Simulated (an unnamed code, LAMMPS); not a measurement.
**Liquid K(F,Br) at 1400 K (108 atoms): cheaper and dearer calculations compared**

Aim: see how far forces, energy, pressure and gap of liquid K(F,Br) at 1400 K (108 atoms) move when the settings change, and what each change costs. A setting counts as converged where the r.m.s. difference of forces stays under 1 % of the r.m.s. force.

Program: the unnamed code. Level of theory: Kohn-Sham DFT, PBE, PAW (set soft_2), plane waves. Results are calculated unless marked as measured.

Report form: the programs' logs are mostly left out.

### Step 1. The structure

The cell holds 108 atoms: 54 K, 38 F and 16 Br. Its edges and angles: a = 15.770 Å, b = 15.770 Å, c = 15.770 Å, α = 90.0°, β = 90.0°, γ = 90.0°. 108 atoms (54 K, 38 F, 16 Br) placed at random at 1.74 g/cm³, melted at 1800 K for 10 ps at fixed volume with the Lennard-Jones and Coulomb ion parameters for SPC/E (Joung and Cheatham, J. Phys. Chem. B 112, 9020 (2008)), full charges. Snapshot at the end of a hold of 20 ps at 1400 K and fixed volume.

Limits known from the start: The network of bonds at the start is that of the classical potential that made the cell, and needn't be the one that DFT or experiment would give. The ion parameters were fitted for water, not for melts, so the starting structure of this cell may lie well off the real melt's. The Brillouin zone is sampled at Γ only, in a cell whose shortest periodic width is 16 Å.

### Step 2. The classical run that made the cell

A classical potential makes the cell.

This step: classical MD, Lennard-Jones and Coulomb ion parameters for SPC/E (Joung and Cheatham, J. Phys. Chem. B 112, 9020 (2008)), full charges (LAMMPS 22 Jul 2025 - Update 4).

in.lmp reads:

```
# melt-quench of K54F38Br16
units metal
atom_style charge
boundary p p p
region box block 0 15.7697 0 15.7697 0 15.7697
create_box 3 box
mass 1 39.0983   # K
mass 2 18.9984   # F
mass 3 79.9040   # Br
create_atoms 1 random 54 590004 NULL overlap 2.2 maxtry 2000
create_atoms 2 random 38 590011 NULL overlap 2.2 maxtry 2000
create_atoms 3 random 16 590018 NULL overlap 2.2 maxtry 2000
pair_style lj/cut/coul/long 9.0
pair_modify mix arithmetic tail yes
pair_coeff 1 1 0.018634 2.8384   # K
pair_coeff 2 2 0.000321 4.0215   # F
pair_coeff 3 3 0.001169 4.9017   # Br
set type 1 charge 1
set type 2 charge -1
set type 3 charge -1
kspace_style pppm 1.0e-4
neigh_modify delay 0 every 1 check yes
thermo_style custom step time temp pe press density
thermo_modify norm yes
timestep 0.002
thermo 100
min_style cg
minimize 1e-4 1e-4 200 2000
reset_timestep 0
velocity all create 1800 590005 mom yes dist gaussian
fix lim all nve/limit 0.05
fix lan all langevin 1800 1800 0.2 590006 zero yes
thermo 500
run 1000 post no
# [... 10 lines left out ...]
compute msd all msd com yes
thermo 2500
fix md all nvt temp 1400 1400 0.2
run 10000 post no
print "== T1400: mean square displacement over the hold $(c_msd[4]:%.2f) A^2"
unfix md
uncompute msd
write_dump all custom T1400.dump id type xs ys zs modify sort id
```

On the command line:

```console
$ lmp -in in.lmp -log none -nocite
```

### Step 3. Plane-wave single point

The first run fixes the reference, at a cutoff of 420 eV.

input.yaml reads:

```yaml
crystal:
  lattice:
    - [15.7697, 0.0, 0.0]
    - [0.0, 15.7697, 0.0]
    - [0.0, 0.0, 15.7697]
  atoms:
    - { symbol: K, position: [0.81421, 0.54628, 0.63249] }
    - { symbol: K, position: [0.52001, 0.70882, 0.4903] }
    - { symbol: K, position: [0.64889, 0.43475, 0.85382] }
    - { symbol: K, position: [0.23952, 0.29936, 0.5027] }
    - { symbol: K, position: [0.85987, 0.38767, 0.93229] }
    - { symbol: K, position: [0.54279, 0.96942, 0.30686] }
    - { symbol: K, position: [0.07338, 0.48229, 0.8372] }
    - { symbol: K, position: [0.80401, 0.1481, 0.99319] }
    - { symbol: K, position: [0.64808, 0.89725, 0.07125] }
    - { symbol: K, position: [0.30251, 0.88941, 0.82106] }
    - { symbol: K, position: [0.97407, 0.89737, 0.66434] }
    - { symbol: K, position: [0.39093, 0.81266, 0.03415] }
    - { symbol: K, position: [0.50084, 0.99769, 0.83261] }
    - { symbol: K, position: [0.57892, 0.12851, 0.58145] }
    - { symbol: K, position: [0.34954, 0.57061, 0.96322] }
    - { symbol: K, position: [0.44526, 0.32668, 0.63328] }
    - { symbol: K, position: [0.20795, 0.11291, 0.28396] }
    - { symbol: K, position: [0.17037, 0.72158, 0.98312] }
    - { symbol: K, position: [0.16601, 0.96074, 0.01647] }
    - { symbol: K, position: [0.07535, 0.38435, 0.1876] }
    - { symbol: K, position: [0.52114, 0.67678, 0.76622] }
    - { symbol: K, position: [0.2825, 0.63601, 0.2229] }
    - { symbol: K, position: [0.56673, 0.63846, 0.01517] }
    - { symbol: K, position: [0.71875, 0.98864, 0.42778] }
    - { symbol: K, position: [0.21637, 0.97946, 0.60383] }
    - { symbol: K, position: [0.3092, 0.19367, 0.78554] }
    - { symbol: K, position: [0.2391, 0.68756, 0.73038] }
    - { symbol: K, position: [0.81458, 0.44872, 0.34772] }
    - { symbol: K, position: [0.97862, 0.72604, 0.79573] }
    - { symbol: K, position: [0.91755, 0.91015, 0.94468] }
    - { symbol: K, position: [0.53513, 0.63173, 0.25256] }
    - { symbol: K, position: [0.53316, 0.24285, 0.33858] }
    - { symbol: K, position: [0.66064, 0.18862, 0.83128] }
    - { symbol: K, position: [0.76455, 0.59544, 0.12037] }
    - { symbol: K, position: [0.26965, 0.66101, 0.4453] }
    - { symbol: K, position: [0.73714, 0.94412, 0.87931] }
    - { symbol: K, position: [0.6796, 0.31146, 0.15654] }
    - { symbol: K, position: [0.14608, 0.23907, 0.99267] }
    - { symbol: K, position: [0.76717, 0.98048, 0.63301] }
    - { symbol: K, position: [0.01221, 0.69221, 0.24311] }
    - { symbol: K, position: [0.34874, 0.859, 0.2239] }
    - { symbol: K, position: [0.76366, 0.70339, 0.36292] }
    - { symbol: K, position: [0.92198, 0.15497, 0.52864] }
    - { symbol: K, position: [0.01211, 0.8868, 0.42777] }
    - { symbol: K, position: [0.45883, 0.04544, 0.0777] }
    - { symbol: K, position: [0.92396, 0.03396, 0.21624] }
    - { symbol: K, position: [0.75133, 0.21858, 0.4348] }
    - { symbol: K, position: [0.34691, 0.21823, 0.1533] }
    - { symbol: K, position: [0.6948, 0.33792, 0.56861] }
    - { symbol: K, position: [0.91703, 0.30665, 0.74152] }
    - { symbol: K, position: [0.5554, 0.44062, 0.41868] }
    - { symbol: K, position: [0.79116, 0.84773, 0.23564] }
    - { symbol: K, position: [0.48035, 0.32523, 0.00217] }
    - { symbol: K, position: [0.09492, 0.5397, 0.55192] }
    - { symbol: F, position: [0.63302, 0.60354, 0.37311] }
    - { symbol: F, position: [0.98742, 0.50962, 0.66733] }
    - { symbol: F, position: [0.51851, 0.24356, 0.15052] }
    - { symbol: F, position: [0.84959, 0.59205, 0.27812] }
    - { symbol: F, position: [0.1379, 0.84173, 0.66519] }
    - { symbol: F, position: [0.69634, 0.28203, 0.97293] }
    - { symbol: F, position: [0.81502, 0.93095, 0.06766] }
    - { symbol: F, position: [0.06653, 0.85731, 0.93504] }
    - { symbol: F, position: [0.48992, 0.48017, 0.91387] }
    - { symbol: F, position: [0.59809, 0.08984, 0.41114] }
    - { symbol: F, position: [0.776, 0.1307, 0.57252] }
    - { symbol: F, position: [0.63571, 0.00946, 0.73658] }
    - { symbol: F, position: [0.66623, 0.83344, 0.44291] }
    - { symbol: F, position: [0.17054, 0.24086, 0.16393] }
    - { symbol: F, position: [0.71208, 0.97918, 0.25907] }
    - { symbol: F, position: [0.33646, 0.03778, 0.20275] }
    - { symbol: F, position: [0.23188, 0.58127, 0.61198] }
    - { symbol: F, position: [0.50507, 0.89645, 0.14697] }
    - { symbol: F, position: [0.00833, 0.35741, 0.91556] }
    - { symbol: F, position: [0.30753, 0.20861, 0.94206] }
    - { symbol: F, position: [0.54098, 0.2429, 0.73664] }
    - { symbol: F, position: [0.1106, 0.64809, 0.86587] }
    - { symbol: F, position: [0.40644, 0.65734, 0.10445] }
    - { symbol: F, position: [0.88939, 0.94816, 0.52147] }
    [... 24 atom lines left out ...]
    - { symbol: Br, position: [0.55972, 0.79918, 0.92035] }
    - { symbol: Br, position: [0.89306, 0.69748, 0.50992] }
    - { symbol: Br, position: [0.40946, 0.7993, 0.65432] }
    - { symbol: Br, position: [0.76109, 0.62284, 0.88763] }
    - { symbol: Br, position: [0.56409, 0.51893, 0.64762] }
    - { symbol: Br, position: [0.28791, 0.38263, 0.7598] }
kpoints:
  mp_grid: { grid: [1, 1, 1] }
hamiltonian:
  xc: pbe
scf:
  occupations: { method: fermi_dirac, width: 0.121 }
output:
  forces: true
  stress: true
  populations: true
  dos:
    method: { smearing: { sigma: 0.08 } }
    de: 0.1
    projected: { site_lists: { Br: [Br], F: [F], K: [K] } }
  eigenvalues: true
  write_density: true
  write_potential: true
  volumetric_format: npy
  elf: true
```

On the command line:

```console
$ dft run input.yaml --threads 8 --pin off --max-ram 15872MiB --backend cpu --events-out ev --progress --plain --runs-dir out
```

It took 41 s on 8 threads of Intel Xeon Platinum 8259CL at 2.50GHz (Skylake/Cascade Lake), shared host; peak memory 5.4 GiB; 5 min of CPU time.

The program notes that the exchange-correlation potential is rough where the density is thin.

The run gave:

```yaml
free_energy: -158418.2832 eV
free_energy_per_atom: -1466.8360 eV/atom
scf_cycles: 10
pressure: -1.38 GPa
r_m_s_force_component: 0.3005 eV/Å
longest_force: 1.118 eV/Å
fermi_energy: 1.705 eV
spacing_of_highest_filled_and_lowest_empty_level: 2.402 eV
spilling_of_the_projection: 0.004903
```

The r.m.s. force component of 0.30 eV/Å and the pressure of -1.4 GPa set the scale for the differences below.

### Step 4. Functional revPBE

This functional strengthens the gradient correction of exchange, which tends to weaken binding against PBE.

This step: Kohn-Sham DFT, revPBE, PAW (set soft_2), plane waves (unnamed code).

input.yaml, the sections that differ from step 3:

```yaml
hamiltonian:
  xc: revpbe
output:
  forces: true
  stress: true
  populations: intrinsic
  dos:
    method: { smearing: { sigma: 0.15 } }
    de: 0.1
    projected: { site_lists: { Br: [Br], F: [F], K: [K] } }
  eigenvalues: true
# crystal, kpoints, scf: as in step 3
```

The job ended after 38 s (8 threads; peak memory 5.4 GiB; 4.6 min of CPU time).

Forces differ from the reference by 39 meV/Å r.m.s., 13 % of their size; the pressure by +0.83 GPa and the gap by +0.14 eV.

### Step 5. Spin polarised

Spin is switched on, but no starting moments are typed.

This step: Kohn-Sham DFT, PBE, PAW (set soft_2), plane waves (unnamed code).

input.yaml, the sections that differ from step 4:

```yaml
hamiltonian:
  xc: pbe
scf:
  occupations: { method: fermi_dirac, width: 0.121 }
  lower_state_search: "off"
output:
  forces: true
  stress: true
  populations: true
  dos:
    method: { smearing: { sigma: 0.08 } }
    de: 0.1
    projected: { site_lists: { Br: [Br], F: [F], K: [K] } }
  eigenvalues: true
magnetization:
  spin_polarized: true
# crystal, kpoints: as in step 4
```

The job ended after 70 s (8 threads; peak memory 8.8 GiB).

The program notes that spin was on with no starting moments.

Keys that differ from the reference: magnetization.spin_polarized = true and scf.lower_state_search = "off".

Forces differ from the reference by 0.006 meV/Å r.m.s., 0.002 % of their size. It took 70 s and 16 cycles; the reference's time can't be set against it, since the two runs asked for unlike analyses. The run ended on the unpolarised solution; from a start without moments that doesn't show that none is preferred.

The run gave:

| Quantity | Value |
| --- | --- |
| free energy | -158418.2832 eV |
| free energy per atom | -1466.8360 eV/atom |
| SCF cycles | 16 |
| pressure | -1.38 GPa |
| r.m.s. force component | 0.3005 eV/Å |
| longest force | 1.118 eV/Å |
| Fermi energy | 1.705 eV |
| gap (highest filled to lowest empty level) | 2.402 eV |
| spilling of the projection | 0.004903 |

Length of the force by element:

| element | coordination | atoms | mean length of the force (eV/Å) | spread | least | most |
| --- | --- | --- | --- | --- | --- | --- |
| Br | all | 16 | 0.422 | 0.191 | 0.156 | 0.807 |
| F | all | 38 | 0.494 | 0.203 | 0.174 | 1.05 |
| K | all | 54 | 0.476 | 0.226 | 0.0519 | 1.12 |

Löwdin charges by element (they lack the spilled electrons, 0.039 e an atom on average):

```
element  coordination  atoms  mean charge (e)  spread   least    most
     Br           all     16           -0.678  0.0121  -0.700  -0.656
      F           all     38           -0.792  0.0036  -0.803  -0.784
      K           all     54            0.837  0.0266   0.772   0.880
```

States in the cell by windows of 1 eV, zero at the Fermi level; the larger projections on atomic orbitals stand beside the total:

```
from (eV)  to (eV)  total up  total down    F p  Br p   K s
      -10       -5       0.0         0.0    0.0   0.0   0.0
       -5       -4       3.9         3.9    7.5   0.1   0.2
       -4       -3      64.6        64.6  102.3  21.8   2.8
       -3       -2      76.8        76.8   95.1  53.8   2.3
       -2       -1      16.6        16.6   16.0  16.3   0.5
       -1        1       0.0         0.0    0.0   0.0   0.0
        1        2       3.0         3.0    0.1   0.2   4.9
        2        3      11.6        11.6    0.5   0.7  17.6
        3        4      20.7        20.7    0.8   0.8  23.6
        4        5      42.1        42.1    0.9   0.6  23.4
```

The curve was stored every 0.100 eV, coarse against its broadening of 0.08 eV, so these counts are rough.

Between -26 and -10 eV lie 432 more states.

The stored curve holds about 756 of the 864 electrons; the rest, give or take the few that broadening carries across the Fermi level, lie in deeper levels below its range.

The levels nearest the highest filled one (over half full), pooled over k-points and spins:

```csv
level less the highest filled one (eV),occupation
-0.156,1
-0.156,1
-0.113,1
-0.113,1
0,1
0,1
2.40,0
2.40,0
2.98,0
2.98,0
3.11,0
3.11,0
```

### Step 6. Functional BLYP

BLYP pairs Becke exchange with LYP correlation, a common choice for molecules and liquids; it tends to underbind solids.

This step: Kohn-Sham DFT, BLYP, PAW (set soft_2), plane waves (unnamed code).

Changes to input.yaml since step 5:

```diff
@@ -10,6 +10,5 @@
 hamiltonian:
-  xc: pbe
+  xc: blyp
 scf:
   occupations: { method: fermi_dirac, width: 0.121 }
-  lower_state_search: "off"
 output:
@@ -23,3 +22 @@
   eigenvalues: true
-magnetization:
-  spin_polarized: true
```

Wall time 37 s (8 threads); peak memory 5.4 GiB; 4.6 min of CPU time.

Forces differ from the reference by 20 meV/Å r.m.s., 6.7 % of their size; the pressure by +0.39 GPa and the gap by +0.10 eV.

### Step 7. Cutoff 200 eV

A lower cutoff means fewer plane waves; the question is what that does to the forces. It goes from 420 to 200 eV.

This step: Kohn-Sham DFT, PBE, PAW (set soft_2), plane waves (unnamed code).

Changes to input.yaml since step 6:

```diff
@@ -10,3 +10,3 @@
 hamiltonian:
-  xc: blyp
+  xc: pbe
 scf:
@@ -16,3 +16,3 @@
   stress: true
-  populations: true
+  populations: intrinsic
   dos:
@@ -22 +22,3 @@
   eigenvalues: true
+basis:
+  ecutwfc: "200 eV"
```

It took 17 s on 8 threads; peak memory 2.2 GiB.

The program notes that the cutoff lies under the one recommended for these potentials.

Forces differ from the reference by 57 meV/Å r.m.s., 19 % of their size, far over a tolerance of 1 %; the energy by +4302 meV/atom, the pressure by +0.024 GPa and the gap by +0.14 eV. The setting is coarser than the default on purpose.

### Step 8. Dispersion D3(BJ)+ATM

Semilocal functionals miss long-range dispersion, so a term for it is added. Such a term doesn't depend on the density, so the levels stay.

This step: Kohn-Sham DFT, PBE+D3(BJ) with three-body term, PAW (set soft_2), plane waves (unnamed code).

input.yaml, the sections that differ from step 7:

```yaml
hamiltonian:
  xc: pbe
  dispersion: d3bjatm
output:
  forces: true
  stress: true
  populations: true
  dos:
    method: { smearing: { sigma: 0.1 } }
    de: 0.1
    projected: { site_lists: { Br: [Br], F: [F], K: [K] } }
  eigenvalues: true
# crystal, kpoints, scf: as in step 7
# basis: removed
```

Wall time 37 s (8 threads); peak memory 5.4 GiB.

Forces differ from the reference by 4.9 meV/Å r.m.s., 1.6 % of their size; the pressure by -0.47 GPa.

### Step 9. Support functions low

The cell is solved in localised support functions.

This step: Kohn-Sham DFT, PBE, PAW (set soft_2), localised support functions (low) (unnamed code).

Changes to input.yaml since step 8:

```diff
@@ -11,5 +11,7 @@
   xc: pbe
-  dispersion: d3bjatm
 scf:
   occupations: { method: fermi_dirac, width: 0.121 }
+  eigensolver: { kind: { support_functions: { accuracy: low } } }
+  mixing: { beta: 0.4 }
+  max_iter: 150
 output:
```

It took 3.2 min on 8 threads; peak memory 7.9 GiB.

The program notes that the band table was not solved further than the SCF left it and it switched symmetry off.

Keys that differ from the reference: support_functions.accuracy = "low", scf.max_iter = 150 and scf.mixing.beta = 0.4.

Forces differ from the reference by 0.60 meV/Å r.m.s., 0.20 % of their size, well within a tolerance of 1 %; the energy by -2.7 meV/atom. It took 3.2 min and 19 cycles; the reference's time can't be set against it, since the two runs asked for unlike analyses.

### Step 10. A changed input

The input is spoilt on purpose; the run shows how that looks.

This step: Kohn-Sham DFT, PBE, PAW (set soft_2), plane waves (unnamed code).

input.yaml, the sections that differ from step 9:

```yaml
scf:
  occupations: { method: fermi_dirac, width: 2.0 }
  max_iter: 80
output:
  forces: true
# crystal, kpoints, hamiltonian: as in step 9
```

It took 2.2 min on 8 threads; peak memory 13 GiB.

The program notes that it cut back its work space to fit the memory limit.

The run converged on the changed input; its numbers don't describe the system as set up.

The fault in the input: a smearing of electronvolts (scf.occupations.width = 2.0). The fix is to set scf.occupations.width back to 0.121.

Against the plane-wave single point:

| Property | Result |
| --- | --- |
| r.m.s. difference of force components | 265.3 meV/Å |
| longest difference of force vectors | 916.9 meV/Å |
| force difference over r.m.s. force | 88.3 % |

### Step 11. Changed: basis.xc_grid = 2

Changed here: basis.xc_grid = 2.

input.yaml, the sections that differ from step 10:

```yaml
scf:
  occupations: { method: fermi_dirac, width: 0.121 }
output:
  forces: true
  stress: true
  populations: true
  dos:
    method: { smearing: { sigma: 0.1 } }
    de: 0.1
    projected: { site_lists: { Br: [Br], F: [F], K: [K] } }
  eigenvalues: true
basis:
  xc_grid: 2
# crystal, kpoints, hamiltonian: as in step 10
```

Wall time 36 s (8 threads); peak memory 5.4 GiB.

Forces differ from the reference by 0 meV/Å r.m.s., 1.0e-4 % of their size. The change had no effect here: energy, forces and cycles are those of the reference.

(Part 1 of 2 ends here.)

[Logs are printed without paths, hosts, clocks, repeated set-up lines and the standing remarks that a program may print on its own settings, such as how far it seeks lower states.]

[Hosts, paths, dates, database ids (printed as entryN), source tags and the programs' standing remarks are cut or masked in the printed files.]
